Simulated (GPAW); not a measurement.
Records of electronic-structure calculations.

Energy-loss spectra of AgI at finite momentum. It takes space group F-43m (No. 216, cubic). The conventional cell has a = 6.473 Å, b = 6.473 Å, c = 6.473 Å, α = 90.00°, β = 90.00°, γ = 90.00°. I has 4 Ag at 2.80 Å nearest. Ag has 4 I at 2.80 Å nearest. Farther neighbours and most contacts between anions are not listed. The calculation used DFT, PBE, plane-wave PAW (GPAW data sets), scalar-relativistic, RPA, finite momentum transfer (and 3 further levels or steps) in GPAW 26.7.0, with response mesh 9×9×9, line width 0.1 eV, local field cutoff 30 eV, cutoff 500 eV, momentum 0.187 Å⁻¹, RPA kernel in one of its runs. The centre of weight of the strongest loss peak in the window (loss at finite momentum, q = 0.19 per Å) is 17.3 eV and the centre of weight of the strongest loss peak in the window (loss with ALDA, q = 0.37 per Å) is 18.1 eV. It took 4 runs, 2.1 min in all on 1 thread of Intel Xeon Platinum 8488C (Sapphire Rapids), shared host (the runs of this entry). At q = 0.19 Å⁻¹ the loss function has distinct maxima near 12.8 eV, 15.7 eV, 18.2 eV and 19.6 eV.  Heights and fine structure depend on the k-mesh and the broadening typed. The database entry behind the starting cell differs from later determinations by our own check (about 0.3 % short). Spin-orbit coupling is left out although heavy atoms are present. The window ends at 30 eV, and stronger loss can lie above it. Excitons are missing, and the PBE gap shifts the onset of loss.

[Hosts, paths, dates, database ids (printed as entryN), source tags and the programs' standing remarks are cut or masked in the printed files.]
